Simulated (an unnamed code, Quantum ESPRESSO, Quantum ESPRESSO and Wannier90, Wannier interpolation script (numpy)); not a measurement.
# InPd: intrinsic spin Hall effect

Aim: the intrinsic spin Hall conductivity of InPd and its change with filling.

Program: Quantum ESPRESSO and Wannier90. Level of theory: PBE, plane waves, spinors with spin–orbit coupling; Wannier interpolation. Results are calculated unless marked as measured.

In doubt: a PseudoDojo file used here is known to give poor structures and forces, which bears on pressures, cells, forces and phonons.

## Step 1: The structure

The structure is cubic, space group Pm-3m (No. 221). The conventional cell has a = 3.272 Å, b = 3.272 Å, c = 3.272 Å, α = 90.00°, β = 90.00°, γ = 90.00°. In has 8 Pd at 2.83 Å nearest. Nearest to Pd lie 8 In at 2.83 Å. Farther neighbours are not listed.

Structure file:

```cif
data_structure
_symmetry_space_group_name_H-M 'P 1'
_symmetry_Int_Tables_number 1
_cell_length_a 3.2719
_cell_length_b 3.2719
_cell_length_c 3.2719
_cell_angle_alpha 90.000
_cell_angle_beta 90.000
_cell_angle_gamma 90.000
_cell_volume 35.03
loop_
_atom_site_label
_atom_site_type_symbol
_atom_site_fract_x
_atom_site_fract_y
_atom_site_fract_z
_atom_site_occupancy
In1 In 0.00000 0.00000 0.00000 1
Pd2 Pd 0.50000 0.50000 0.50000 1
```

The cell is taken from the Materials Project. The cell comes from a database of computed structures and need not be a phase that has been made.

## Step 2: The state with spin–orbit coupling

A spin Hall current needs spin–orbit coupling here, so the states are spinors from the start. The run fixes the density and the energy scale for the windows of the Wannier step.

File scf.in:

```
&control
  calculation = 'scf', prefix = 'w', outdir = './tmp', pseudo_dir = './pseudo'
/
&system
  ibrav = 0, nat = 2, ntyp = 2
  ecutwfc = 70
  occupations = 'smearing', smearing = 'fd', degauss = 0.003675
  nbnd = 47
  noncolin = .true., lspinorb = .true.
/
&electrons
  conv_thr = 1e-09, mixing_beta = 0.4, mixing_mode = 'plain', electron_maxstep = 100
/
CELL_PARAMETERS angstrom
 3.27188478 0.00000000 0.00000000
 0.00000000 3.27188478 0.00000000
 0.00000000 0.00000000 3.27188478
ATOMIC_SPECIES
 In 1.0 In.upf
 Pd 1.0 Pd.upf
ATOMIC_POSITIONS crystal
 In 0.00000000 0.00000000 0.00000000
 Pd 0.50000000 0.50000000 0.50000000
K_POINTS automatic
 7 7 7 0 0 0
```

Run with:

```sh
OMP_NUM_THREADS=1 mpirun -n 4 pw.x -nk 4 -in scf.in > scf.out
```

What it wrote:

```text
[excerpt: banner, timings and solver notes left out]
Program PWSCF v.7.5 starts
     bravais-lattice index     =            0
     lattice parameter (alat)  =       6.1830  a.u.
     unit-cell volume          =     236.3690 (a.u.)^3
     number of atoms/cell      =            2
     number of atomic types    =            2
     number of electrons       =        31.00
     number of Kohn-Sham states=           47
     kinetic-energy cutoff     =      70.0000  Ry
     charge density cutoff     =     280.0000  Ry
     scf convergence threshold =      1.0E-09
     mixing beta               =       0.4000
     number of iterations used =            8  plain     mixing
     Exchange-correlation= PBE
                           (   1   4   3   4   0   0   0)
     Non magnetic calculation with spin-orbit
     celldm(1)=   6.182966  celldm(2)=   0.000000  celldm(3)=   0.000000
     celldm(4)=   0.000000  celldm(5)=   0.000000  celldm(6)=   0.000000
     crystal axes: (cart. coord. in units of alat)
               a(1) = (   1.000000   0.000000   0.000000 )
               a(2) = (   0.000000   1.000000   0.000000 )
               a(3) = (   0.000000   0.000000   1.000000 )
     reciprocal axes: (cart. coord. in units 2 pi/alat)
               b(1) = (  1.000000  0.000000  0.000000 )
               b(2) = (  0.000000  1.000000  0.000000 )
               b(3) = (  0.000000  0.000000  1.000000 )
     PseudoPot. # 1 for In read from file:
     ./pseudo/In.upf
     Pseudo is Norm-conserving + core correction, Zval = 13.0
     Generated using ONCVPSP code by D. R. Hamann
     PseudoPot. # 2 for Pd read from file:
     ./pseudo/Pd.upf
     Pseudo is Norm-conserving + core correction, Zval = 18.0
     Generated using ONCVPSP code by D. R. Hamann
     atomic species   valence    mass     pseudopotential
     In               13.00     1.00000     In( 1.00)
     Pd               18.00     1.00000     Pd( 1.00)
     48 Sym. Ops., with inversion, found
   Cartesian axes
     site n.     atom                  positions (alat units)
         1        In     tau(   1) = (   0.0000000   0.0000000   0.0000000  )
         2        Pd     tau(   2) = (   0.5000000   0.5000000   0.5000000  )
     number of k points=    20  Fermi-Dirac smearing, width (Ry)=  0.0037
                       cart. coord. in units 2pi/alat
        k(    1) = (   0.0000000   0.0000000   0.0000000), wk =   0.0029155
        k(    2) = (   0.0000000   0.0000000   0.1428571), wk =   0.0174927
[... cut ...]
    26.3047  26.3047  31.5627  31.5627  34.1640  34.1645  34.3006
          k = 0.2857 0.2857 0.4286 (  2363 PWs)   bands (ev):
   -67.5216 -67.5216 -36.3884 -36.3884 -31.9385 -31.9385 -31.9298 -31.9298
     1.7603   1.7603   1.7781   1.7781   2.5277   2.5277   2.6601   2.6601
     2.7393   2.7393  10.9147  10.9147  12.6732  12.6732  12.8291  12.8291
    14.2237  14.2237  14.5837  14.5837  15.5984  15.5984  17.2640  17.2640
    19.9419  19.9419  21.4319  21.4319  23.1828  23.1828  23.7993  23.7993
    26.9077  26.9077  29.5365  29.5365  35.1247  35.1247  36.7431
          k = 0.2857 0.4286 0.4286 (  2336 PWs)   bands (ev):
   -67.5210 -67.5210 -36.3906 -36.3906 -31.9417 -31.9417 -31.9330 -31.9330
     1.7585   1.7585   1.7701   1.7701   2.4950   2.4950   2.6946   2.6946
     2.7950   2.7950  11.3380  11.3380  12.5314  12.5314  12.6176  12.6176
    14.4586  14.4586  15.0877  15.0877  16.5998  16.5998  18.0486  18.0486
    18.3197  18.3197  20.7688  20.7688  22.2477  22.2477  24.5081  24.5081
    25.0078  25.0078  27.1998  27.1998  37.0049  37.0049  38.0144
          k = 0.4286 0.4286 0.4286 (  2344 PWs)   bands (ev):
   -67.5205 -67.5205 -36.3929 -36.3929 -31.9407 -31.9407 -31.9407 -31.9407
     1.7626   1.7626   1.7686   1.7686   2.4695   2.4695   2.7956   2.7956
     2.7987   2.7987  11.8198  11.8198  12.2116  12.2116  12.2445  12.2445
    15.1180  15.1180  15.1527  15.1527  17.1934  17.1934  18.6094  18.6094
    20.0242  20.0242  20.1818  20.1818  22.3115  22.3115  22.4438  22.4438
    22.6001  22.6001  24.7024  24.7024  40.2555  40.2566  40.3422
     the Fermi energy is    17.1972 ev
!    total energy              =    -403.86901895 Ry
     estimated scf accuracy    <          3.5E-10 Ry
     smearing contrib. (-TS)   =      -0.00055524 Ry
     internal energy E=F+TS    =    -403.86846371 Ry
     The total energy is F=E-TS. E is the sum of the following terms:
     one-electron contribution =    -116.96062720 Ry
     hartree contribution      =      82.59980867 Ry
     xc contribution           =     -82.57518434 Ry
     ewald contribution        =    -286.93246083 Ry
     convergence has been achieved in  10 iterations
     XML data file, charge density, pseudopotentials, collected wavefunctions
     Called by init_run:
     Called by electrons:
     Called by c_bands:
     Called by *egterg:
     Called by h_psi:
                                        0.00s GPU  (     223 calls)
     General routines
     Parallel routines
=------------------------------------------------------------------------------=
   JOB DONE.
=------------------------------------------------------------------------------=
=------------------------------------------------------------------------------=
   JOB DONE.
=------------------------------------------------------------------------------=
```

It took 19 s on 4 MPI ranks of Arm Neoverse V1, shared host; 77 s of CPU time.

This step gave:

* Fermi energy: 17.20 eV

The run, held to time reversal, converged; its Fermi energy lies at 17.20 eV on this program's zero.

## Step 3: Reference path

A path that lies mostly off the mesh serves as the test of the interpolation.

File bands.in:

```
&control
  calculation = 'bands', prefix = 'w', outdir = './tmp', pseudo_dir = './pseudo', verbosity = 'low'
/
&system
  ibrav = 0, nat = 2, ntyp = 2
  ecutwfc = 70
  occupations = 'smearing', smearing = 'fd', degauss = 0.003675
  nbnd = 47
  noncolin = .true., lspinorb = .true.
/
&electrons
  conv_thr = 1e-09, mixing_beta = 0.4, mixing_mode = 'plain', electron_maxstep = 100, diago_full_acc = .true.
/
CELL_PARAMETERS angstrom
 3.27188478 0.00000000 0.00000000
 0.00000000 3.27188478 0.00000000
 0.00000000 0.00000000 3.27188478
ATOMIC_SPECIES
 In 1.0 In.upf
 Pd 1.0 Pd.upf
ATOMIC_POSITIONS crystal
 In 0.00000000 0.00000000 0.00000000
 Pd 0.50000000 0.50000000 0.50000000
K_POINTS crystal_b
6
 0.00000000 0.00000000 0.00000000 10
 0.00000000 0.50000000 0.00000000 10
 0.50000000 0.50000000 0.00000000 10
 0.00000000 0.00000000 0.00000000 10
 0.50000000 0.50000000 0.50000000 10
 0.00000000 0.50000000 0.00000000 10
```

Run with:

```sh
OMP_NUM_THREADS=1 mpirun -n 4 pw.x -nk 4 -in bands.in > bands.out
```

What it wrote:

```text
[excerpt: banner, timings and solver notes left out]
[banner, memory and clock lines left out]
     bravais-lattice index     =            0
     lattice parameter (alat)  =       6.1830  a.u.
     unit-cell volume          =     236.3690 (a.u.)^3
     number of atoms/cell      =            2
     number of atomic types    =            2
     number of electrons       =        31.00
     number of Kohn-Sham states=           47
     kinetic-energy cutoff     =      70.0000  Ry
     charge density cutoff     =     280.0000  Ry
     Exchange-correlation= PBE
[...]
k = 0.0000 0.5000 0.0000 (  2360 PWs)   bands (ev):
   -67.5231 -67.5231 -36.3806 -36.3806 -31.9357 -31.9357 -31.9098 -31.9098
     1.7128   1.7128   1.8075   1.8075   2.5404   2.5404   2.6641   2.6641
     2.7078   2.7078  10.4134  10.4134  10.9649  10.9649  13.1226  13.1226
    13.5877  13.5877  13.8177  13.8177  14.6568  14.6568  15.8732  15.8732
    26.1960  26.1960  26.8218  26.8218  26.9042  26.9042  27.4799  27.4799
    27.9007  27.9007  27.9670  27.9670  28.7742  28.7742  31.0280
     XML data file, pseudopotentials, collected wavefunctions
                                        0.00s GPU  (     678 calls)
                                        0.00s GPU  (     678 calls)
```

It took 52 s on 4 MPI ranks; 3.5 min of CPU time.

## Step 4: States on the Wannier mesh

This interface needs every point of a uniform mesh, without symmetry, and many empty states for the outer window.

File nscf.in:

```
&control
  calculation = 'nscf', prefix = 'w', outdir = './tmp', pseudo_dir = './pseudo', verbosity = 'low'
/
&system
  ibrav = 0, nat = 2, ntyp = 2
  ecutwfc = 70
  occupations = 'smearing', smearing = 'fd', degauss = 0.003675
  nbnd = 72
  noncolin = .true., lspinorb = .true.
  nosym = .true., noinv = .true.
/
&electrons
  conv_thr = 1e-09, mixing_beta = 0.4, mixing_mode = 'plain', electron_maxstep = 100, diago_full_acc = .true.
/
CELL_PARAMETERS angstrom
 3.27188478 0.00000000 0.00000000
 0.00000000 3.27188478 0.00000000
 0.00000000 0.00000000 3.27188478
ATOMIC_SPECIES
 In 1.0 In.upf
 Pd 1.0 Pd.upf
ATOMIC_POSITIONS crystal
 In 0.00000000 0.00000000 0.00000000
 Pd 0.50000000 0.50000000 0.50000000
K_POINTS crystal
64
 0.0000000000 0.0000000000 0.0000000000 0.01562500
 0.0000000000 0.0000000000 0.2500000000 0.01562500
 0.0000000000 0.0000000000 0.5000000000 0.01562500
 ... (the rest of the uniform mesh)
```

Run with:

```sh
OMP_NUM_THREADS=1 mpirun -n 4 pw.x -nk 4 -in nscf.in > nscf.out
```

What it wrote:

```text
[excerpt: banner, timings and solver notes left out]
[banner, memory and clock lines left out]
     bravais-lattice index     =            0
     lattice parameter (alat)  =       6.1830  a.u.
     unit-cell volume          =     236.3690 (a.u.)^3
     number of atoms/cell      =            2
     number of atomic types    =            2
     number of electrons       =        31.00
     number of Kohn-Sham states=           72
     kinetic-energy cutoff     =      70.0000  Ry
     charge density cutoff     =     280.0000  Ry
     Exchange-correlation= PBE
[...]
The potential is recalculated from file :
     ./tmp/w.save/charge-density
     Starting wfcs are   36 randomized atomic wfcs +   36 random wfcs
     Band Structure Calculation
MPI_ABORT was invoked on rank 1 in communicator MPI_COMM_WORLD
  Errorcode: 256
NOTE: invoking MPI_ABORT causes Open MPI to kill all MPI processes.
You may or may not see output from other processes, depending on
exactly when Open MPI kills them.
"abort". This may have caused other processes in the application to be
terminated by signals sent by prterun (as reported here).
"abort". This may have caused other processes in the application to be
terminated by signals sent by prterun (as reported here).
```

The job ended after 8.9 s (4 MPI ranks).

The run ended with an error.

## Step 5: Outcome

```yaml
hall_conductivities: none obtained
```

What this shows: No Hall value is taken from this chain: it ended before the sums over the zone.

[Logs and program files are shortened in this print: banners, set-up blocks, solver, clock and traceback lines can be left out without a mark of their own.]

[Logs are printed without paths, hosts, clocks, repeated set-up lines and the standing remarks that a program may print on its own settings, such as how far it seeks lower states.]

[Hosts, paths, dates, database ids (printed as entryN), source tags and the programs' standing remarks are cut or masked in the printed files.]

[Where a cell is said to come from a database of computed structures, the database is the Materials Project.]

[Lattice constants of own cells that a recipe calls measured were typed without a cited source.]
